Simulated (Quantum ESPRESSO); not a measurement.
# Band extrema and thermoelectric coefficients of CuCl, part 3 of 5

How do electrons and holes move in CuCl? Find the band edges, their curvature and the transport coefficients against doping.

Quantum ESPRESSO 7.5; DFT LDA, scalar-relativistic, plane waves, GBRV ultrasoft pseudopotentials.

So far, gap on the ground-state mesh (eV): step 2 (a first look on a coarse mesh) 0.391; step 3 (relaxing the structure) 0.627. The relaxed cell has a = 5.202 Å (conventional setting).

## 4. Ground state

The self-consistent density of the unstrained cell, on which its band runs build.

The input, scf.in:

```
&control
   calculation = 'scf'
   prefix = 'x'
   outdir = './tmp'
   pseudo_dir = './pseudo'
   tprnfor = .true.
   tstress = .true.
/
&system
   ibrav = 0
   nat = 2
   ntyp = 2
   ecutwfc = 45.0
   ecutrho = 270.0
   occupations = 'fixed'
   nbnd = 15
/
&electrons
   conv_thr = 1.0d-12
   mixing_beta = 0.7
   electron_maxstep = 100
/
ATOMIC_SPECIES
 Cu     63.5460  Cu.upf
 Cl     35.4500  Cl.upf
CELL_PARAMETERS angstrom
     1.839245130    1.061888671    3.003474721
    -1.839245130    1.061888671    3.003474721
     0.000000000   -2.123777343    3.003474721
ATOMIC_POSITIONS crystal
 Cu     0.991504324   0.991504324   0.991504324
 Cl     0.241504324   0.241504324   0.241504324
K_POINTS automatic
 12 12 12 0 0 0
```

Command:

```console
$ OMP_NUM_THREADS=1 mpirun -n 4 pw.x -nk 4 -in scf.in > scf.out
```

The program printed:

```text
[banner, memory and clock lines left out]
Program PWSCF v.7.5

     Message from routine setup:
     using ibrav=0 with symmetry is DISCOURAGED, use correct ibrav instead

     G-vector sticks info

     bravais-lattice index     =            0
     lattice parameter (alat)  =       6.9513  a.u.
     unit-cell volume          =     237.5147 (a.u.)^3
     number of atoms/cell      =            2
     number of atomic types    =            2
     number of electrons       =        26.00
     number of Kohn-Sham states=           15
     kinetic-energy cutoff     =      45.0000  Ry
     charge density cutoff     =     270.0000  Ry
     scf convergence threshold =      1.0E-12
     mixing beta               =       0.7000
     number of iterations used =            8  plain     mixing
     Exchange-correlation=  SLA  PZ   NOGX NOGC
                           (   1   1   0   0   0   0   0)

     celldm(1)=   6.951339  celldm(2)=   0.000000  celldm(3)=   0.000000
     celldm(4)=   0.000000  celldm(5)=   0.000000  celldm(6)=   0.000000

     crystal axes: (cart. coord. in units of alat)
               a(1) = (   0.500000   0.288675   0.816497 )
               a(2) = (  -0.500000   0.288675   0.816497 )
               a(3) = (   0.000000  -0.577350   0.816497 )

     reciprocal axes: (cart. coord. in units 2 pi/alat)
               b(1) = (  1.000000  0.577350  0.408248 )
               b(2) = ( -1.000000  0.577350  0.408248 )
               b(3) = (  0.000000 -1.154701  0.408248 )

     PseudoPot. # 1 for Cu read from file:
     ./pseudo/Cu.upf
     Pseudo is Ultrasoft + core correction, Zval = 19.0
     Using radial grid of  867 points,  6 beta functions with:
                l(1) =   0
                l(2) =   0
                l(3) =   1
                l(4) =   1
                l(5) =   2
                l(6) =   2
     Q(r) pseudized with  8 coefficients,  rinner =    1.150   1.150   1.150
                                                       1.150   1.150

     PseudoPot. # 2 for Cl read from file:
     ./pseudo/Cl.upf
     Pseudo is Ultrasoft + core correction, Zval =  7.0
     Using radial grid of  909 points,  6 beta functions with:
                l(1) =   0
                l(2) =   0
                l(3) =   1
                l(4) =   1
                l(5) =   2
                l(6) =   2
     Q(r) pseudized with  8 coefficients,  rinner =    1.300   1.300   1.300
                                                       1.300   1.300

     atomic species   valence    mass     pseudopotential
     Cu               19.00    63.54600     Cu( 1.00)
     Cl                7.00    35.45000     Cl( 1.00)

      6 Sym. Ops. (no inversion) found

   Cartesian axes

     site n.     atom                  positions (alat units)
         1        Cu     tau(   1) = (   0.0000000  -0.0000000   2.4286797  )
         2        Cl     tau(   2) = (  -0.0000000  -0.0000000   0.5915624  )

     number of k points=   189

     Number of k-points >= 100: set verbosity='high' to print them.

     Dense  grid:    17933 G-vectors     FFT dimensions: (  40,  40,  40)

     Smooth grid:     9721 G-vectors     FFT dimensions: (  30,  30,  30)

     Initial potential from superposition of free atoms

     starting charge      25.0000, renormalised to      26.0000

     negative rho (up, down):  1.508E-02 0.000E+00
     Starting wfcs are   17 randomized atomic wfcs

     per-process dynamical memory:    33.5 Mb

     Self-consistent Calculation

     iteration #  1     ecut=    45.00 Ry     beta= 0.70
     Davidson diagonalization with overlap
     ethr =  1.00E-02,  avg # of iterations =  4.0

     negative rho (up, down):  1.374E-02 0.000E+00

     total energy              =    -436.11627863 Ry
     estimated scf accuracy    <       1.15676915 Ry

     iteration #  2     ecut=    45.00 Ry     beta= 0.70
     Davidson diagonalization with overlap
     ethr =  4.45E-03,  avg # of iterations =  3.9

     negative rho (up, down):  1.366E-02 0.000E+00

     total energy              =    -436.43322683 Ry
     estimated scf accuracy    <       3.89224178 Ry

     iteration #  3     ecut=    45.00 Ry     beta= 0.70
     Davidson diagonalization with overlap
     ethr =  4.45E-03,  avg # of iterations =  2.9

     negative rho (up, down):  1.377E-02 0.000E+00

     total energy              =    -436.86294257 Ry
     estimated scf accuracy    <       0.16351470 Ry

     iteration #  4     ecut=    45.00 Ry     beta= 0.70
     Davidson diagonalization with overlap
     ethr =  6.29E-04,  avg # of iterations =  2.5

     negative rho (up, down):  1.368E-02 0.000E+00

     total energy              =    -436.88804386 Ry
     estimated scf accuracy    <       0.01015425 Ry

     iteration #  5     ecut=    45.00 Ry     beta= 0.70
     Davidson diagonalization with overlap
     ethr =  3.91E-05,  avg # of iterations =  4.6

     negative rho (up, down):  1.356E-02 0.000E+00

     total energy              =    -436.89292674 Ry
     estimated scf accuracy    <       0.00042872 Ry

     iteration #  6     ecut=    45.00 Ry     beta= 0.70
     Davidson diagonalization with overlap
     ethr =  1.65E-06,  avg # of iterations =  5.0

     negative rho (up, down):  1.344E-02 0.000E+00

     total energy              =    -436.89305951 Ry
     estimated scf accuracy    <       0.00006767 Ry

     iteration #  7     ecut=    45.00 Ry     beta= 0.70
     Davidson diagonalization with overlap
     ethr =  2.60E-07,  avg # of iterations =  4.0

     negative rho (up, down):  1.343E-02 0.000E+00

     total energy              =    -436.89308314 Ry
     estimated scf accuracy    <       0.00004196 Ry

     iteration #  8     ecut=    45.00 Ry     beta= 0.70
     Davidson diagonalization with overlap
     ethr =  1.61E-07,  avg # of iterations =  1.1

     negative rho (up, down):  1.342E-02 0.000E+00

     total energy              =    -436.89308262 Ry
     estimated scf accuracy    <       0.00000929 Ry

     iteration #  9     ecut=    45.00 Ry     beta= 0.70
     Davidson diagonalization with overlap
     ethr =  3.57E-08,  avg # of iterations =  2.3

     negative rho (up, down):  1.342E-02 0.000E+00

     total energy              =    -436.89308454 Ry
     estimated scf accuracy    <       0.00000013 Ry

     iteration # 10     ecut=    45.00 Ry     beta= 0.70
     Davidson diagonalization with overlap
     ethr =  4.93E-10,  avg # of iterations =  7.6

     negative rho (up, down):  1.341E-02 0.000E+00

     total energy              =    -436.89308490 Ry
     estimated scf accuracy    <       0.00000033 Ry

     iteration # 11     ecut=    45.00 Ry     beta= 0.70
     Davidson diagonalization with overlap
     ethr =  4.93E-10,  avg # of iterations =  2.0

     negative rho (up, down):  1.340E-02 0.000E+00

     total energy              =    -436.89308487 Ry
     estimated scf accuracy    <       0.00000009 Ry

     iteration # 12     ecut=    45.00 Ry     beta= 0.70
     Davidson diagonalization with overlap
     ethr =  3.46E-10,  avg # of iterations =  4.0

     negative rho (up, down):  1.341E-02 0.000E+00

     total energy              =    -436.89308490 Ry
     estimated scf accuracy    <       0.00000003 Ry

     iteration # 13     ecut=    45.00 Ry     beta= 0.70
     Davidson diagonalization with overlap
     ethr =  1.27E-10,  avg # of iterations =  1.2

     negative rho (up, down):  1.341E-02 0.000E+00

     total energy              =    -436.89308490 Ry
     estimated scf accuracy    <          8.0E-09 Ry

     iteration # 14     ecut=    45.00 Ry     beta= 0.70
     Davidson diagonalization with overlap
     ethr =  3.08E-11,  avg # of iterations =  2.4

     negative rho (up, down):  1.341E-02 0.000E+00

     total energy              =    -436.89308490 Ry
     estimated scf accuracy    <          8.2E-10 Ry

     iteration # 15     ecut=    45.00 Ry     beta= 0.70
     Davidson diagonalization with overlap
     ethr =  3.15E-12,  avg # of iterations =  5.0

     negative rho (up, down):  1.341E-02 0.000E+00

     total energy              =    -436.89308490 Ry
     estimated scf accuracy    <          1.2E-09 Ry

     iteration # 16     ecut=    45.00 Ry     beta= 0.70
     Davidson diagonalization with overlap
     ethr =  3.15E-12,  avg # of iterations =  1.8

     negative rho (up, down):  1.341E-02 0.000E+00

     total energy              =    -436.89308490 Ry
     estimated scf accuracy    <          3.3E-10 Ry

     iteration # 17     ecut=    45.00 Ry     beta= 0.70
     Davidson diagonalization with overlap
     ethr =  1.28E-12,  avg # of iterations =  4.0

     negative rho (up, down):  1.341E-02 0.000E+00

     total energy              =    -436.89308490 Ry
     estimated scf accuracy    <          2.3E-10 Ry

     iteration # 18     ecut=    45.00 Ry     beta= 0.70
     Davidson diagonalization with overlap
     ethr =  8.90E-13,  avg # of iterations =  1.2

     negative rho (up, down):  1.341E-02 0.000E+00

     total energy              =    -436.89308490 Ry
     estimated scf accuracy    <          4.6E-11 Ry

     iteration # 19     ecut=    45.00 Ry     beta= 0.70
     Davidson diagonalization with overlap
     ethr =  1.78E-13,  avg # of iterations =  2.3

     negative rho (up, down):  1.341E-02 0.000E+00

     total energy              =    -436.89308490 Ry
     estimated scf accuracy    <          2.9E-12 Ry

     iteration # 20     ecut=    45.00 Ry     beta= 0.70
     Davidson diagonalization with overlap
     ethr =  1.00E-13,  avg # of iterations =  1.1

     negative rho (up, down):  1.341E-02 0.000E+00

     End of self-consistent calculation

     Number of k-points >= 100: set verbosity='high' to print the bands.

     highest occupied, lowest unoccupied level (ev):     8.4354    9.0620

!    total energy              =    -436.89308490 Ry
     estimated scf accuracy    <          1.7E-13 Ry

     The total energy is the sum of the following terms:
     one-electron contribution =    -373.76820716 Ry
     hartree contribution      =     197.59049984 Ry
     xc contribution           =     -47.79940189 Ry
     ewald contribution        =    -212.91597569 Ry

     convergence has been achieved in  20 iterations

     negative rho (up, down):  1.341E-02 0.000E+00

     Forces acting on atoms (cartesian axes, Ry/au):

     atom    1 type  1   force =    -0.00000000   -0.00000000   -0.00000024
     atom    2 type  2   force =     0.00000000    0.00000000    0.00000024

     Total force =     0.000000     Total SCF correction =     0.000000

     Computing stress (Cartesian axis) and pressure

     negative rho (up, down):  1.341E-02 0.000E+00
          total   stress  (Ry/bohr**3)                   (kbar)     P=        1.42
   0.00000962  -0.00000000  -0.00000000            1.42       -0.00       -0.00
  -0.00000000   0.00000962   0.00000000           -0.00        1.42        0.00
  -0.00000000   0.00000000   0.00000964           -0.00        0.00        1.42

     XML data file, charge density, pseudopotentials, collected wavefunctions
```

Elapsed: 25 s, on 4 MPI ranks of Arm Neoverse V2, shared host; peak memory 0.1 GiB; 1.7 min of CPU time.

This step gave:

* pressure: 0.142 GPa
* gap on the ground-state mesh: 0.6266 eV

At this level the gap is 0.63 eV on the k-mesh of the self-consistent run, which can miss the band edges.

## 5. Band mesh and path

Transport needs the bands over the whole zone. They are solved at fixed density on 22×22×22 points, with empty bands.

The input, nscf.in:

```
&control
  verbosity = 'high'
   calculation = 'nscf'
   prefix = 'x'
   outdir = './tmp'
   pseudo_dir = './pseudo'
/
&system
  nbnd = 21
   ibrav = 0
   nat = 2
   ntyp = 2
   ecutwfc = 45.0
   ecutrho = 270.0
   occupations = 'fixed'
/
&electrons
  diago_full_acc = .true.
  diago_thr_init = 1.0d-9
   conv_thr = 1.0d-12
   mixing_beta = 0.7
   electron_maxstep = 100
/
ATOMIC_SPECIES
 Cu     63.5460  Cu.upf
 Cl     35.4500  Cl.upf
CELL_PARAMETERS angstrom
     1.839245130    1.061888671    3.003474721
    -1.839245130    1.061888671    3.003474721
     0.000000000   -2.123777343    3.003474721
ATOMIC_POSITIONS crystal
 Cu     0.991504324   0.991504324   0.991504324
 Cl     0.241504324   0.241504324   0.241504324
K_POINTS automatic
 22 22 22 0 0 0
```

Command:

```console
$ OMP_NUM_THREADS=1 mpirun -n 4 pw.x -nk 4 -in nscf.in > nscf.out
```

The program printed:

```text
[banner, memory and clock lines left out]
Program PWSCF v.7.5

     Atomic positions and unit cell read from directory:
     ./tmp/x.save/

     Message from routine setup:
     using ibrav=0 with symmetry is DISCOURAGED, use correct ibrav instead

     G-vector sticks info

     bravais-lattice index     =            0
     lattice parameter (alat)  =       6.9513  a.u.
     unit-cell volume          =     237.5147 (a.u.)^3
     number of atoms/cell      =            2
     number of atomic types    =            2
     number of electrons       =        26.00
     number of Kohn-Sham states=           21
     kinetic-energy cutoff     =      45.0000  Ry
     charge density cutoff     =     270.0000  Ry
     Exchange-correlation=  SLA  PZ   NOGX NOGC
                           (   1   1   0   0   0   0   0)

     celldm(1)=   6.951339  celldm(2)=   0.000000  celldm(3)=   0.000000
     celldm(4)=   0.000000  celldm(5)=   0.000000  celldm(6)=   0.000000

     crystal axes: (cart. coord. in units of alat)
               a(1) = (   0.500000   0.288675   0.816497 )
               a(2) = (  -0.500000   0.288675   0.816497 )
               a(3) = (   0.000000  -0.577350   0.816497 )

     reciprocal axes: (cart. coord. in units 2 pi/alat)
               b(1) = (  1.000000  0.577350  0.408248 )
               b(2) = ( -1.000000  0.577350  0.408248 )
               b(3) = (  0.000000 -1.154701  0.408248 )

     PseudoPot. # 1 for Cu read from file:
     ./pseudo/Cu.upf
     Pseudo is Ultrasoft + core correction, Zval = 19.0
     Using radial grid of  867 points,  6 beta functions with:
                l(1) =   0
                l(2) =   0
                l(3) =   1
                l(4) =   1
                l(5) =   2
                l(6) =   2
     Q(r) pseudized with  8 coefficients,  rinner =    1.150   1.150   1.150
                                                       1.150   1.150

     PseudoPot. # 2 for Cl read from file:
     ./pseudo/Cl.upf
     Pseudo is Ultrasoft + core correction, Zval =  7.0
     Using radial grid of  909 points,  6 beta functions with:
                l(1) =   0
                l(2) =   0
                l(3) =   1
                l(4) =   1
                l(5) =   2
                l(6) =   2
     Q(r) pseudized with  8 coefficients,  rinner =    1.300   1.300   1.300
                                                       1.300   1.300

     atomic species   valence    mass     pseudopotential
     Cu               19.00    63.54600     Cu( 1.00)
     Cl                7.00    35.45000     Cl( 1.00)

      6 Sym. Ops. (no inversion) found

   Cartesian axes

     site n.     atom                  positions (alat units)
         1        Cu     tau(   1) = (   0.0000000  -0.0000000   2.4286797  )
         2        Cl     tau(   2) = (  -0.0000000  -0.0000000   0.5915624  )

   Crystallographic axes

     site n.     atom                  positions (cryst. coord.)
         1        Cu     tau(   1) = (  0.9915043  0.9915043  0.9915043  )
         2        Cl     tau(   2) = (  0.2415043  0.2415043  0.2415043  )

     number of k points=  1024
                       cart. coord. in units 2pi/alat
        k(    1) = (   0.0000000   0.0000000   0.0000000), wk =   0.0001878
        k(    2) = (   0.0000000  -0.0524864   0.0185567), wk =   0.0011270
        k(    3) = (   0.0000000  -0.1049728   0.0371135), wk =   0.0011270
        k(    4) = (   0.0000000  -0.1574592   0.0556702), wk =   0.0011270
        k(    5) = (   0.0000000  -0.2099456   0.0742270), wk =   0.0011270
        k(    6) = (   0.0000000  -0.2624319   0.0927837), wk =   0.0011270
        [...]

                       cryst. coord.
        k(    1) = (   0.0000000   0.0000000   0.0000000), wk =   0.0001878
        k(    2) = (  -0.0000000  -0.0000000   0.0454545), wk =   0.0011270
        k(    3) = (  -0.0000000  -0.0000000   0.0909091), wk =   0.0011270
        k(    4) = (  -0.0000000  -0.0000000   0.1363636), wk =   0.0011270
        k(    5) = (  -0.0000000  -0.0000000   0.1818182), wk =   0.0011270
        k(    6) = (  -0.0000000  -0.0000000   0.2272727), wk =   0.0011270
        [...]
[... output cut ...]
10  12.3684  13.5362  16.0439
    17.7352  19.2925  21.6335  22.8694  24.1068

          k =-0.2727 0.8923 0.0742 (  1206 PWs)   bands (ev):

  -102.2125 -60.1011 -60.1007 -60.1006  -8.3078   1.4392   2.5633   2.9486
     6.2143   6.4789   6.6822   7.0362   7.3137  12.5294  13.5853  16.0052
    17.9600  19.3156  21.8825  22.5575  23.7994

          k =-0.2727 0.8398 0.0928 (  1205 PWs)   bands (ev):

  -102.2125 -60.1011 -60.1008 -60.1006  -8.2789   1.4867   2.4670   2.9122
     6.2120   6.3982   6.6852   6.9664   7.3162  12.7549  13.6860  15.9464
    17.7377  19.6294  21.9780  22.5451  23.3743

          k =-0.2727 0.7873 0.1113 (  1210 PWs)   bands (ev):

  -102.2125 -60.1011 -60.1008 -60.1006  -8.2593   1.5656   2.3468   2.8821
     6.1943   6.3528   6.6752   6.9388   7.3205  12.9900  13.8366  15.9368
    17.2165  20.0480  21.9737  22.6316  23.0335

          k =-0.2727 0.7348 0.1299 (  1207 PWs)   bands (ev):

  -102.2125 -60.1010 -60.1008 -60.1006  -8.2505   1.6687   2.2079   2.8707
     6.1685   6.3456   6.6654   6.9350   7.3308  13.1957  13.9909  15.9829
    16.6824  20.2492  21.9538  22.4663  23.1848

     [... levels at further points cut ...]
          k = 0.0000 0.0000-0.6124 (  1194 PWs)   bands (ev):

  -102.2125 -60.1012 -60.1004 -60.1004  -8.4526   1.0863   3.0584   3.0584
     6.5280   6.5280   6.6002   7.6793   7.6793  11.3698  15.4635  15.4635
    15.6329  20.7023  21.3938  21.3938  23.5019

     highest occupied, lowest unoccupied level (ev):     8.4354    9.0620

     XML data file, pseudopotentials, collected wavefunctions
```

It took 73 s on 4 MPI ranks; peak memory 0.1 GiB.

Numbers from this step:

```
gap on the band mesh : 0.6266 eV
```

(Part 3 of 5 ends here.)

[Launcher and loader lines and one remark on files are left out of these logs.]

[Logs are printed without paths, hosts, clocks, repeated set-up lines and the standing remarks that a program may print on its own settings, such as how far it seeks lower states.]

[Hosts, paths, dates, database ids (printed as entryN), source tags and the programs' standing remarks are cut or masked in the printed files.]
